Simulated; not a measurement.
# AlN (P6_3mc): Mo_Al, q = +1, part 2 of 2

One charge state (+1) of a substitutional impurity in AlN (P6_3mc), run in a cell of 72 host atoms with 1 Al taken out and 1 Mo put in.

Plane-wave PAW DFT, r2SCAN; relaxation and single points of a defect supercell at fixed charge in a uniform background.

So far: Starting point; Relaxation, r2SCAN.

## (2) Relaxation, r2SCAN (continued)

Level of this step: plane-wave PAW DFT, r2SCAN; relaxation of all atoms of a defect supercell at fixed charge in a uniform background; PAW set soft_1.

Step by step:

```
step  energy less that of the first step (eV)  largest force component (eV/Å)
   1                                   0.0000                          4.4072
   2                                  -2.1031                          1.0800
   3                                  -2.6440                          1.3477
   4                                  -2.3659                          2.6216
   5                                  -2.7740                          0.7332
   6                                  -2.8158                          0.7377
   7                                  -2.8296                          0.3834
   8                                  -2.8245                          0.2695
   9                                  -2.8359                          0.0711
  10                                  -2.8363                          0.0651
  11                                  -2.8389                          0.1694
  12                                  -2.8306                          0.4096
  13                                  -2.8427                          0.0616
  14                                  -2.8439                          0.0277
  15                                  -2.8440                          0.0365
  16                                  -2.8440                          0.0137
```

Relaxation steps 4, 8, 12 were tried and not accepted.

The atoms that moved most (Å, from the sites as typed, ahead of the random displacement, the mean shift of all atoms taken out):

```
atom      dx      dy      dz  length
Mo34   0.135   0.037  -0.254   0.290
 N35   0.108  -0.106  -0.024   0.153
 N43  -0.053   0.123  -0.035   0.138
Al26   0.001  -0.090   0.044   0.100
Al33   0.047  -0.029  -0.080   0.098
 N36   0.011   0.003   0.091   0.092
 N11  -0.083  -0.025  -0.024   0.089
Al41  -0.004   0.055  -0.066   0.086
```

The largest force component ends at 0.0137 eV/Å, within the tolerance of 0.02 eV/Å. The energy fell by 2.84 eV, counted from the randomly displaced start.

Neighbours of Mo34 at the end:

```
atom  distance (Å)
 N35         1.882
 N43         1.924
 N11         2.046
 N40         2.122
 N36         2.737
Al33         2.905
Al41         2.932
 Al9         2.994
Al58         3.052
```

## (3) Single point

Defect states can disperse in a cell of this size, so the energy is taken again at a 2×2×2 shifted mesh, on the relaxed structure. This run also reports how far each state near the gap is spread.

The sampling is now a 2×2×2 shifted mesh.

Input file qp1.point/input.yaml:

```yaml
crystal:
  checkpoint: "../qp1.relax.run"
  host: checkpoint
total_charge: 1
basis:
  ecutwfc: 500
  xc_grid: 2
hamiltonian:
  xc: r2scan
  pseudopotentials: { kind: paw, paw: { folder: soft_1 } }
kpoints:
  mp_grid: { grid: [2, 2, 2], shift: [0.5, 0.5, 0.5] }
scf:
  occupations: { method: fermi_dirac, width: 0.01 }
  max_iter: 60
output:
  forces: true
  eigenvalues: true
  charged_corrections:
    epsilon: [4.49, 4.49, 4.72]
    static_epsilon: [8.15, 8.15, 9.65]
    defect_position: [0.444444, 0.555556, 0.499602]
  eigenstates: { localisation: true }
  populations: true
checkpoint:
  read: "../qp1.relax.run"
  write: "../qp1.point.run"
  compress: false
  write_wavefunctions: false
  write_every: 100000
```

On the command line:

```console
$ dft run input.yaml --threads 4 --pin off --max-ram 15073MiB --backend cpu --events-out ev --progress --plain --runs-dir out
```

Numbers of over 12 decimals in the logs are rounded to 6 here.

What it wrote:

```text
[...]
crystal.checkpoint: the structure is that of <dir>, a `relax` run, at its step 16: its result, under r2scan at a charge of 1 e; 72 atoms read, 0 with a starting moment; crystal.structure_sha256 for this input is
[...]
Crystal: 72 atoms, lattice volume = 748.907 Å³
Basis set: ecut = 500 eV, 18913 PW (Γ), exchange–correlation on 144×144×150 points (8 copies of the dense FFT grid, shifted against one another)
Bands: 221, of which v1, the nominal top of the filled ones, is band 149 counted from 1 (148 counted from 0)
Symmetry: 1 space group operations
[...]
k-points: 4 of 8 (time reversal used)
[...]
SCF iter   7: F=-37856.656797 eV  HF=-37856.656797 eV  |F-HF|=3.81e-8  |Δ(HF+E_count)|=   6.56e-8  Δρ=3.96e-6  dr2=8.10e-8  dr2_τ=1.03e-8  ethr=3.36e-11  ⟨swp⟩=6.8  Hψ=3749  notcnv=0
SCF 1 converged in 7 iterations: F = -37856.656797 eV  dr2 = 8.10e-8
[...]
SCF converged after 7 iterations
Free energy (F): -37856.656797 eV
[...]
Internal energy: -37856.656791 eV  (E = F + TS)
E sigma→0 (E₀):  -37856.656794 eV
Entropy (-TS):   -0.000006 eV (-0.000 meV/atom)
Fermi energy:    9.920718 eV
[...]
--- Forces (eV/Å), atoms counted from 1 ---
  atom   1  Al     0.02597921    -0.01653620    -0.02192348
  atom   2  Al     0.02213865     0.02205474     0.00112075
  [... 6 atoms left out ...]
  atom   9  Al     0.02446136    -0.02549753    -0.04095750
  [... 1 atom left out ...]
  atom  11  N      0.09266500    -0.11993005     0.04883999
  [... 1 atom left out ...]
  atom  13  Al     0.01920594    -0.02079644    -0.01576781
  [... 20 atoms left out ...]
  atom  34  Mo    -0.17885298     0.16739261    -0.05176817
  atom  35  N      0.07476451    -0.06586294     0.02913803
  atom  36  N     -0.03965093     0.02214425     0.02983831
  atom  37  Al     0.03122221    -0.01744222    -0.01722487
  [... 2 atoms left out ...]
  atom  40  N     -0.02775604     0.01795755     0.00676612
  [... 2 atoms left out ...]
  atom  43  N      0.08830276    -0.02992027     0.07580917
  [... 1 atom left out ...]
  atom  45  Al     0.02854891    -0.00993942    -0.01429538
  [... 27 atoms left out ...]
  max |Σ_I F_I| component: 4.96e-2 eV/Å
[...]
F Makov-Payne    = n/a  (the rows are of the electrons' constant alone; dft place-levels tells what screens the charge)
[...]
--- Band table (eV) ---
[...]
[... further k-points left out ...]
--- Löwdin populations: 72 sites ---
  site symbol       q [e]
     0     Al      1.8527
     1     Al      1.8666
  [... 6 atoms left out ...]
     8     Al      1.8739
  [... 1 atom left out ...]
    10      N      5.9325
  [... 1 atom left out ...]
    12     Al      1.8699
  [... 20 atoms left out ...]
    33     Mo     12.9220
    34      N      5.8415
    35      N      6.0365
    36     Al      1.8713
  [... 2 atoms left out ...]
    39      N      5.9353
  [... 2 atoms left out ...]
    42      N      5.8740
  [... 1 atom left out ...]
    44     Al      1.8710
  [... 27 atoms left out ...]
  spilling = 0.008064 (of n_electrons = 298.000000)
```

Wall time 78 s (4 threads of Arm Neoverse V1, shared host); peak memory 4.1 GiB.

Reading the cycles: dr2 is the Hartree energy of the density residual (eV), the measure of convergence; HF is the Harris–Foulkes estimate of the energy, which meets the free energy F at convergence.

Under r2SCAN at a 2×2×2 shifted mesh the largest force component on this structure is 0.18 eV/Å, so it isn't at rest in these settings.

States next to the filling edge at the first k-point, on the run's own zero (eigenstates.tsv). The participation number counts the atoms that a state is spread over, of 72; bands count from 0.

```
spin  band  energy (eV)  occupation  participation  largest share on  share
both   143        6.613        2.00           41.2               N47   0.04
both   144        6.755        2.00           41.7               N36   0.04
both   145        6.792        2.00           37.4               N23   0.05
both   146        6.849        2.00           37.2               N56   0.05
both   147        6.948        2.00           40.4               N24   0.04
both   148        9.811        2.00            2.4              Mo34   0.63
both   149       10.068        0.00            2.6              Mo34   0.61
both   150       11.291        0.00            4.5              Mo34   0.44
both   151       11.381        0.00            4.2              Mo34   0.46
both   152       11.955        0.00            4.5              Mo34   0.44
both   153       13.184        0.00           59.3              Al18   0.04
```

Under r2SCAN at the first k-point of a 2×2×2 shifted mesh, the highest filled state is spread over 2 of 72 atoms, and the lowest empty one, 0.26 eV above it, is spread over 3 of 72 atoms.

Valence electrons by atom (Löwdin), nearest atoms first, with the excess over far atoms of the same element, which can also hold differences between inequivalent host sites (the log counts sites from 0):

```
atom  distance from the centre (Å)  electrons  excess
Mo34                          0.29     12.922       -
 N40                          1.86      5.935  -0.128
 N11                          1.98      5.933  -0.131
 N43                          2.02      5.874  -0.190
 N35                          2.03      5.842  -0.222
 N36                          2.99      6.036  -0.027
Al13                          3.05      1.870   0.015
Al45                          3.07      1.871   0.016
```

From the caveats of place-levels on the r2SCAN run of this state at a 2×2×2 shifted mesh, each cut to its opening words:

- charge +1: its displacements don't fall off away from the defect: farther atoms stand 0.013 Å off the host's places

## (4) Results

```json
{
  "charge": "+1",
  "total moment": "none, the run has no spin polarisation",
  "energy over the lowest state of this charge, uncorrected": "0.99 eV",
  "energy gained in the first finished relaxation of this state as set up": "2.84 eV, from the randomly displaced start",
  "largest displacement from the ideal sites": "0.29 Å",
  "neighbours of Mo34": "N 1.88, N 1.92, N 2.05, N 2.12, N 2.74, Al 2.91, Al 2.93 Å",
  "correction by place-levels, image charge and alignment (r2SCAN)": "0.54 eV",
  "move of Mo34 off its site": "0.29 Å",
  "highest filled state at the first k-point": "spread over 2 of 72 atoms",
  "lowest empty state at the first k-point": "0.26 eV above it, spread over 3 of 72 atoms"
}
```

At charge +1 the cell relaxes by 2.84 eV from its start (a figure that depends in part on that start) in its first finished relaxation; after the last one (r2SCAN) atoms stand up to 0.29 Å from the ideal sites; at the first k-point the highest filled state is spread over 2 of 72 atoms and the lowest empty one lies 0.26 eV above it. place-levels (r2SCAN) holds charge +1 at 2 μB (lowest) and 0 μB (0.99 eV over the lowest), and puts (+2/+1) at 1.15 eV and (+1/0) at 3.30 eV above the valence top, with a gap of 4.88 eV. Another run of this charge, with another spin or start, lies 0.99 eV lower under r2SCAN at a 2×2×2 shifted mesh, so this is not the ground state. The energy fell by 2.844 eV from the randomly displaced start; against the sites as typed, Mo34 ends farthest off, by 0.29 Å, once the mean shift is taken out. Limits: r2SCAN makes the gap too small and tends to spread out bound carriers; force components of up to 0.18 eV/Å remain in a run at the final settings.

[Logs are printed without paths, hosts, clocks, repeated set-up lines and the standing remarks that a program may print on its own settings, such as how far it seeks lower states.]

[Hosts, paths, dates, database ids (printed as entryN), source tags and the programs' standing remarks are cut or masked in the printed files.]

[A defect's name tells the site on which it was built; relaxed atoms can leave that site.]

[For some hosts the program warned that the k-mesh of the response run may be too coarse for force constants and the static dielectric constant; such warnings are not shown here.]
